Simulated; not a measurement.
# Reading EPR parameters

A crystal has the composition MHO2, where M is a 3d element. A calculation (PBE+U, spin-orbit coupling in second variation) gives:

- S: 5/2
- g, averaged over the cell's ions: ⊥ 2.0089, ∥ 2.0093
- D, with anisotropic exchange: -0.218 cm⁻¹ (-6.54 GHz)
- E: -451 MHz
- moment in its sphere: 3.73 μB

Q: Name the magnetic ion and its oxidation state.

The crystal is FeHO2 (Lepidocrocite), space group Cmc2_1. The spin sits on Fe, with 6 O at 1.81 to 2.13 Å round it. With the usual charges of the other elements M must be +3. The high-spin ion of that charge with S = 5/2 in this row is Fe³⁺ high-spin d⁵. Low-spin ions are left aside. The shift from the free-electron value is small, as for a half-filled shell without orbital momentum.

Measured cost: 2.1 min on 2 threads of Arm Neoverse V1, shared host (SCF, magnetic anisotropy and fields at the nuclei, PBE+U, spin-polarised, FeHO2, 8 atoms, k-mesh 6×6×5, cutoff 420 eV).

[Hosts, paths, dates, database ids (printed as entryN), source tags and the programs' standing remarks are cut or masked in the printed files.]
